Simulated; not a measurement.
# One crystal, many levels of theory: KLaMgWO6 (F-43m)

What gap does each level of theory give for KLaMgWO6 (F-43m), and in what time?

Calculated with an electronic-structure code; density functionals, hybrids and G0W0, plane waves, PAW.

Most raw output is cut from this account.

In doubt: masses and optical values from hybrid runs of this build are listed as unsure (step 11), which bears on the screening that GW takes from such a start.

## 1. Set-up

Symmetry: F-43m, No. 216, cubic system. The conventional cell has a = 7.993 Å, b = 7.993 Å, c = 7.993 Å, α = 90.00°, β = 90.00°, γ = 90.00°. Nearest to K lie 12 O at 2.83 Å. Nearest to La lie 12 O at 2.83 Å. Nearest to Mg lie 6 O at 2.06 Å. W has 6 O at 1.94 Å nearest. O has 1 W at 1.94 Å and 1 Mg at 2.06 Å and 2 La at 2.83 Å and 2 K at 2.83 Å nearest. Farther neighbours and most contacts between anions are not listed.

The cell and positions are those that the Materials Project relaxed with its own functionals (PBE, PBE+U or r2SCAN), kept fixed. At the settings of the band run the largest force is still 0.50 eV/Å. Spin-orbit coupling is left out unless a step names it.

The logs state that the PAW files were generated under PBE.

## 2. LDA on the 6×6×6 mesh

This step: DFT, LDA, plane waves, PAW; PAW set soft_1.

File input.yaml:

```yaml
crystal:
  lattice:
    - [0.0, 3.99643456, 3.99643456]
    - [3.99643456, 0.0, 3.99643456]
    - [3.99643456, 3.99643456, 0.0]
  atoms:
    - { symbol: K, position: [0.75, 0.75, 0.75] }
    - { symbol: La, position: [0.25, 0.25, 0.25] }
    - { symbol: Mg, position: [0.0, 0.0, 0.0] }
    - { symbol: W, position: [0.5, 0.5, 0.5] }
    - { symbol: O, position: [0.74286857, 0.25713143, 0.25713143] }
    - { symbol: O, position: [0.25713143, 0.74286857, 0.74286857] }
    - { symbol: O, position: [0.74286857, 0.74286857, 0.25713143] }
    - { symbol: O, position: [0.25713143, 0.25713143, 0.74286857] }
    - { symbol: O, position: [0.25713143, 0.74286857, 0.25713143] }
    - { symbol: O, position: [0.74286857, 0.25713143, 0.74286857] }
kpoints:
  mp_grid: { grid: [6, 6, 6] }
  band_path:
    path:
      - [0.0, 0.0, 0.0]
      - [-0.5, -0.5, 0.0]
      - [-0.375, -0.375, 0.25]
      - [-0.375, 0.0, 0.375]
      - [0.0, 0.0, 0.5]
      - [-0.5, -0.25, 0.25]
    npoints: 1
hamiltonian:
  xc: lda
  pseudopotentials: { kind: paw, paw: { folder: soft_1 }, xc_functional: pbe }
scf:
  occupations: { method: fixed }
  n_extra_bands: 7
output:
  eigenvalues: true
  forces: true
  stress: true
```

Command:

```sh
$ dft run input.yaml --threads 2 --pin off --max-ram 92160MiB --backend cuda --events-out ev --progress --plain --runs-dir out --devices 1 --max-vram 13GiB
```

Wall time 8.8 s (1 × NVIDIA H100 80GB HBM3 (shared by 6 runs) with 2 threads of AMD EPYC 7R13 (Zen 3), shared host); peak memory 0.97 GiB; 14 s of CPU time.

Numbers from this step:

```yaml
pressure: -12.77 GPa
gap: 2.426 eV
valence_top_at: Γ
conduction_bottom_at: X
least_direct_gap: 2.472 eV
```

Over mesh and listed points the gap is 2.426 eV, from k = Γ to k = (-0.500, -0.500, 0.000). The least direct gap found is 2.472 eV, at k = (-0.500, -0.500, 0.000). The pressure in this cell is -13 GPa; the cell is kept.

## 3. PBEsol on the 6×6×6 mesh

This step: DFT, PBEsol, plane waves, PAW; PAW set soft_1.

Changes to input.yaml since step 2:

```diff
@@ -28,3 +28,3 @@
 hamiltonian:
-  xc: lda
+  xc: pbesol
   pseudopotentials: { kind: paw, paw: { folder: soft_1 }, xc_functional: pbe }
@@ -37 +37,5 @@
   stress: true
+  write_density: true
+  write_potential: true
+  elf: true
+  volumetric_format: npy
```

Elapsed: 8.8 s, on 1 × NVIDIA H100 80GB HBM3 (shared by 6 runs) with 2 threads; peak memory 0.99 GiB.

Numbers from this step:

```
pressure             : -7.967 GPa
gap                  : 2.474 eV
valence top at       : Γ
conduction bottom at : X
least direct gap     : 2.519 eV
```

Over mesh and listed points the gap is 2.474 eV, from k = Γ to k = (-0.500, -0.500, 0.000). The least direct gap found is 2.519 eV, at k = (-0.500, -0.500, 0.000). The pressure in this cell is -8 GPa; the cell is kept. PBEsol against LDA: 2.474 − 2.426 = +0.048 eV, with the same mesh, files and cutoff, and both edges at the same k points.

## 4. PBE on the 6×6×6 mesh

Levels along a band path and on the mesh show where this functional puts the band edges.

This step: DFT, PBE, plane waves, PAW; PAW set soft_1.

input.yaml, the sections that differ from step 3:

```yaml
kpoints:
  mp_grid: { grid: [6, 6, 6] }
  band_path:
    path:
      - [[0.0, 0.0, 0.0], [-0.5, -0.5, 0.0], [-0.375, -0.375, 0.25]]
      - [[-0.375, 0.0, 0.375], [0.0, 0.0, 0.0], [0.0, 0.0, 0.5], [-0.5, -0.25, 0.25], [-0.5, -0.5, 0.0]]
    npoints: 10
hamiltonian:
  xc: pbe
  pseudopotentials: { kind: paw, paw: { folder: soft_1 } }
scf:
  occupations: { method: fermi_dirac, width: 0.02 }
  n_extra_bands: 7
# crystal, output: as in step 3
```

It took 4.9 s on 1 × NVIDIA H100 80GB HBM3 (shared by 6 runs) with 2 threads; peak memory 1 GiB; 6.2 s of CPU time.

This step gave:

```
pressure             : -2.607 GPa
gap                  : 2.525 eV
valence top at       : Γ
conduction bottom at : X
least direct gap     : 2.568 eV
```

Over mesh and path the gap is 2.525 eV, from k = Γ to k = (-0.500, -0.500, 0.000). The least direct gap found is 2.568 eV, at k = (-0.500, -0.500, 0.000). PBE against PBEsol: 2.525 − 2.474 = +0.051 eV, with the same mesh, files and cutoff, and both edges at the same k points.

## 5. PBE+SOC on the 6×6×6 mesh

This run has two-component orbitals with spin-orbit coupling.

This step: DFT, PBE with spin-orbit coupling, plane waves, PAW; PAW set soft_1.

input.yaml, the sections that differ from step 4:

```yaml
kpoints:
  mp_grid: { grid: [6, 6, 6] }
  band_path:
    path:
      - [0.0, 0.0, 0.0]
      - [-0.5, -0.5, 0.0]
      - [-0.375, -0.375, 0.25]
      - [-0.375, 0.0, 0.375]
      - [0.0, 0.0, 0.5]
      - [-0.5, -0.25, 0.25]
    npoints: 1
hamiltonian:
  xc: pbe
  pseudopotentials: { kind: paw_fr, paw: { folder: soft_1 } }
scf:
  occupations: { method: fixed }
  n_extra_bands: 14
magnetization:
  noncollinear: true
  spin_orbit: true
# crystal, output: as in step 4
```

Run time: 11 s. Hardware: 1 × NVIDIA H100 80GB HBM3 (shared by 6 runs) with 2 threads; peak memory 1.2 GiB; 9.8 s of CPU time.

Numbers from this step:

| Quantity | Value |
| --- | --- |
| pressure | -2.681 GPa |
| gap | 2.513 eV |
| valence top at | Γ |
| conduction bottom at | X |
| least direct gap | 2.561 eV |

Over mesh and listed points the gap is 2.513 eV, from k = Γ to k = (-0.500, -0.500, 0.000). The least direct gap found is 2.561 eV, at k = (-0.500, -0.500, 0.000). PBE+SOC against PBE: 2.513 − 2.525 = −0.012 eV, with the same mesh, set of files (read in its fully relativistic form for the spin-orbit run) and cutoff, and both edges at the same k points. The spin-orbit run sees mesh and listed points alone, so its gap is an upper bound: the coupling can move an edge off these points, the more so as this crystal has no centre of inversion, and the change over the zone, its sign included where it is small, is not known.

## 6. r2SCAN on the 6×6×6 mesh

r2SCAN is a meta-GGA: it depends on the kinetic-energy density as well as on the density and its gradient.

This step: DFT, r2SCAN, plane waves, PAW; PAW set soft_1.

Changes to input.yaml since step 5:

```diff
@@ -28,10 +28,7 @@
 hamiltonian:
-  xc: pbe
-  pseudopotentials: { kind: paw_fr, paw: { folder: soft_1 } }
+  xc: r2scan
+  pseudopotentials: { kind: paw, paw: { folder: soft_1 } }
 scf:
   occupations: { method: fixed }
-  n_extra_bands: 14
-magnetization:
-  noncollinear: true
-  spin_orbit: true
+  n_extra_bands: 7
 output:
```

Elapsed: 7.8 s, on 1 × NVIDIA H100 80GB HBM3 (shared by 6 runs) with 2 threads; peak memory 1.3 GiB.

Numbers from this step:

```
pressure             : -7.099 GPa
gap                  : 2.907 eV
valence top at       : Γ
conduction bottom at : X
least direct gap     : 2.951 eV
```

Over mesh and listed points the gap is 2.907 eV, from k = Γ to k = (-0.500, -0.500, 0.000). The least direct gap found is 2.951 eV, at k = (-0.500, -0.500, 0.000). The pressure in this cell is -7 GPa; the cell is kept. r2SCAN against PBE: 2.907 − 2.525 = +0.382 eV. The runs also differ in plane-wave cutoff (420 eV and 500 eV), so how much of this comes from the functional alone is not known.

## 7. HSE06 on the 4×4×4 mesh

HSE06 mixes in a quarter of exact exchange at short range.

This step: DFT, HSE06, plane waves, PAW; PAW set soft_1.

Changes to input.yaml since step 6:

```diff
@@ -17,3 +17,3 @@
 kpoints:
-  mp_grid: { grid: [6, 6, 6] }
+  mp_grid: { grid: [4, 4, 4] }
   band_path:
@@ -28,3 +28,3 @@
 hamiltonian:
-  xc: r2scan
+  xc: hse06
   pseudopotentials: { kind: paw, paw: { folder: soft_1 } }
@@ -35,4 +35,2 @@
   eigenvalues: true
-  forces: true
-  stress: true
   write_density: true
```

Wall time 32 s (1 × NVIDIA H100 80GB HBM3 (shared by 6 runs) with 2 threads); peak memory 1.4 GiB; 44 s of CPU time.

This step gave:

* gap: 3.989 eV
* valence top at: Γ
* conduction bottom at: X
* least direct gap: 4.036 eV
* exact-exchange fraction: 0.25

Over mesh and listed points the gap is 3.989 eV, from k = Γ to k = (-0.500, -0.500, 0.000). The least direct gap found is 4.036 eV, at k = (-0.500, -0.500, 0.000). HSE06 against PBE: 3.989 − 2.525 = +1.464 eV. The runs also differ in mesh (6×6×6 and 4×4×4), so how much of this comes from the functional alone is not known.

## 8. PBE0 on the 4×4×4 mesh

PBE0 mixes in a quarter of exact exchange at all distances.

This step: DFT, PBE0, plane waves, PAW; PAW set soft_1.

Changes to input.yaml since step 7:

```diff
@@ -28,3 +28,3 @@
 hamiltonian:
-  xc: hse06
+  xc: pbe0
   pseudopotentials: { kind: paw, paw: { folder: soft_1 } }
@@ -35,5 +35 @@
   eigenvalues: true
-  write_density: true
-  write_potential: true
-  elf: true
-  volumetric_format: npy
```

Wall time 40 s (1 × NVIDIA H100 80GB HBM3 (shared by 6 runs) with 2 threads); peak memory 1.4 GiB; 60 s of CPU time.

Numbers from this step:

```yaml
gap: 4.748 eV
valence_top_at: Γ
conduction_bottom_at: X
least_direct_gap: 4.798 eV
exact_exchange_fraction: 0.25
```

Over mesh and listed points the gap is 4.748 eV, from k = Γ to k = (-0.500, -0.500, 0.000). The least direct gap found is 4.798 eV, at k = (-0.500, -0.500, 0.000). PBE0 against HSE06: 4.748 − 3.989 = +0.759 eV, with the same mesh, files and cutoff, and both edges at the same k points.

## 9. DDH-PBE0 on the 4×4×4 mesh

The input asks for a share of exact exchange of one over the crystal's ε∞, which the program works out first.

This step: DFT, dielectric-dependent PBE0 (fraction 1/eps_inf of PBE), plane waves, PAW; PAW set soft_1.

Changes to input.yaml since step 8:

```diff
@@ -16,2 +16,3 @@
     - { symbol: O, position: [0.74286857, 0.25713143, 0.74286857] }
+  host: atoms
 kpoints:
@@ -28,3 +29,6 @@
 hamiltonian:
-  xc: pbe0
+  xc:
+    exchange: pbe
+    correlation: pbe
+    exx: { coeff: inverse_dielectric }
   pseudopotentials: { kind: paw, paw: { folder: soft_1 } }
```

Elapsed: 44 s, on 1 × NVIDIA H100 80GB HBM3 (shared by 6 runs) with 2 threads; peak memory 1.6 GiB.

Numbers from this step:

* gap: 4.351 eV
* valence top at: k = Γ
* conduction bottom at: X
* least direct gap: 4.399 eV
* exact-exchange fraction: 0.2053

Over mesh and listed points the gap is 4.351 eV, from k = Γ to k = (-0.500, -0.500, 0.000). The least direct gap found is 4.399 eV, at k = (-0.500, -0.500, 0.000). DDH-PBE0 against PBE0: 4.351 − 4.748 = −0.397 eV, with the same mesh, files and cutoff, and both edges at the same k points.

## 10. G0W0@PBE, 4×4×4 mesh, 700 empty bands, screening to 180 eV, PAW set soft_1 files

G0W0 replaces the xc potential by a self-energy built once from the orbitals of the start. Levels are corrected in the window of bands that the input names, at points of the mesh.

This step: G0W0 on PBE, plane waves, PAW; PAW set soft_1.

Changes to input.yaml since step 9:

```diff
@@ -16,19 +16,6 @@
     - { symbol: O, position: [0.74286857, 0.25713143, 0.74286857] }
-  host: atoms
 kpoints:
   mp_grid: { grid: [4, 4, 4] }
-  band_path:
-    path:
-      - [0.0, 0.0, 0.0]
-      - [-0.5, -0.5, 0.0]
-      - [-0.375, -0.375, 0.25]
-      - [-0.375, 0.0, 0.375]
-      - [0.0, 0.0, 0.5]
-      - [-0.5, -0.25, 0.25]
-    npoints: 1
 hamiltonian:
-  xc:
-    exchange: pbe
-    correlation: pbe
-    exx: { coeff: inverse_dielectric }
+  xc: pbe
   pseudopotentials: { kind: paw, paw: { folder: soft_1 } }
@@ -36,4 +23,7 @@
   occupations: { method: fixed }
-  n_extra_bands: 7
-output:
-  eigenvalues: true
+gw:
+  n_empty_bands: 700
+  ecut_chi: 180.0
+  qp_bands: [v3, c3]
+  qp_kpoints: band_edges
+  screening: { model: contour_deformation }
```

The job ended after 23 s (1 × NVIDIA H100 80GB HBM3 (shared by 6 runs) with 2 threads; peak memory 2.2 GiB).

This step gave:

```yaml
bands_summed: 740
rpa_eps_infinity_on_this_mesh_eigenvalues: 4.670, 4.670, 4.670
plane_waves_in_the_screening_matrix: 725
g0w0_gap_over_the_corrected_points: 4.392 eV
k_of_the_valence_top: 0, 0, 0
k_of_the_conduction_bottom: 0, 0, 0
starting_gap_on_the_mesh: 2.524 eV
z_at_the_valence_top: 0.7211
z_at_the_conduction_bottom: 0.7659
least_direct_g0w0_gap_over_the_corrected_points: 4.392 eV
```

Over all 8 irreducible mesh points the G0W0 gap is 4.392 eV, direct, at k = Γ. The PBE gap of this run on the mesh is 2.524 eV. Other states bound it: the two that bound the G0W0 gap lie 2.751 eV apart in PBE, so state for state the correction is 4.392 − 2.751 = +1.641 eV, while gap against gap it is 4.392 − 2.524 = +1.868 eV. The program marks 17 of the 48 corrected levels as in doubt (energies apart), neither edge state among them.

## 11. G0W0@HSE06, 4×4×4 mesh, 700 empty bands, screening to 180 eV, PAW set soft_1 files

This step: G0W0 on HSE06, plane waves, PAW; PAW set soft_1.

Changes to input.yaml since step 10:

```diff
@@ -19,3 +19,3 @@
 hamiltonian:
-  xc: pbe
+  xc: hse06
   pseudopotentials: { kind: paw, paw: { folder: soft_1 } }
```

Wall time 83 s (1 × NVIDIA H100 80GB HBM3 (shared by 6 runs) with 2 threads); peak memory 2.5 GiB.

Numbers from this step:

```
bands summed                                    : 740
RPA ε∞ on this mesh (eigenvalues)               : 3.680, 3.680, 3.680
plane waves in the screening matrix             : 725
G0W0 gap over the corrected points              : 4.593 eV
k of the valence top                            : 0, 0, 0
k of the conduction bottom                      : 0, -0.5, -0.5
starting gap on the mesh                        : 3.989 eV
Z at the valence top                            : 0.7659
Z at the conduction bottom                      : 0.8156
least direct G0W0 gap over the corrected points : 4.633 eV
```

Over all 8 irreducible mesh points the G0W0 gap is 4.593 eV, from k = Γ to k = (0.000, -0.500, -0.500). The HSE06 gap of this run on the mesh is 3.989 eV. The two states that bound the G0W0 gap lie that far apart at the start, so the correction of the gap is 4.593 − 3.989 = +0.604 eV. G0W0@HSE06 against G0W0@PBE with 740 bands: 4.593 − 4.392 = +0.201 eV. Mesh, set of files and cutoffs are the same, but the conduction bottom lies at another k point, so this need not be the shift of one pair of states.

## 12. G0W0@r2SCAN, 4×4×4 mesh, 700 empty bands, screening to 180 eV, PAW set soft_1 files

This step: G0W0 on r2SCAN, plane waves, PAW; PAW set soft_1.

Changes to input.yaml since step 11:

```diff
@@ -19,3 +19,3 @@
 hamiltonian:
-  xc: hse06
+  xc: r2scan
   pseudopotentials: { kind: paw, paw: { folder: soft_1 } }
```

Wall time 45 s (1 × NVIDIA H100 80GB HBM3 (shared by 6 runs) with 2 threads); peak memory 2.5 GiB; 63 s of CPU time.

This step gave:

- bands summed: 740
- RPA ε∞ on this mesh (eigenvalues): 4.203, 4.203, 4.203
- plane waves in the screening matrix: 725
- G0W0 gap over the corrected points: 4.426 eV
- k of the valence top: 0, 0, 0
- k of the conduction bottom: 0, 0, 0
- starting gap on the mesh: 2.907 eV
- Z at the valence top: 0.7361
- Z at the conduction bottom: 0.7836
- least direct G0W0 gap over the corrected points: 4.426 eV

Over all 8 irreducible mesh points the G0W0 gap is 4.426 eV, direct, at k = Γ. The r2SCAN gap of this run on the mesh is 2.907 eV. Other states bound it: the two that bound the G0W0 gap lie 3.111 eV apart in r2SCAN, so state for state the correction is 4.426 − 3.111 = +1.315 eV, while gap against gap it is 4.426 − 2.907 = +1.519 eV. G0W0@r2SCAN against G0W0@PBE with 740 bands: 4.426 − 4.392 = +0.034 eV. The runs also differ in plane-wave cutoff (420 eV and 500 eV), so how much of this comes from the start alone is not known. The program marks 10 of the 48 corrected levels as in doubt (energies apart), neither edge state among them.

(Continued in part 2 of 2.)

[Paths, hosts, dates, memory and timing lines, banners, echoed tables and standing remarks are left out of the program output.]

[Logs are printed without paths, hosts, clocks, repeated set-up lines and the standing remarks that a program may print on its own settings, such as how far it seeks lower states.]

[Runs of the session that timed out or met a known fault of the program may be left out.]

[Cells called generated may have been cut or substituted from an entry of the Crystallography Open Database or the Materials Project.]

[Hosts, paths, dates, database ids (printed as entryN), source tags and the programs' standing remarks are cut or masked in the printed files.]

[Where an RPA ε∞ is given, it is that of the G0W0 mesh and is not shown converged in it. Names of k-points follow the symmetry that the program found, which can be lower than the space group named. Band edges on a path are those of the sampled points; other points can move an edge, and change direct to indirect where valleys lie close.]

[Hybrid gaps are those of their k-mesh and are not shown converged in it.]
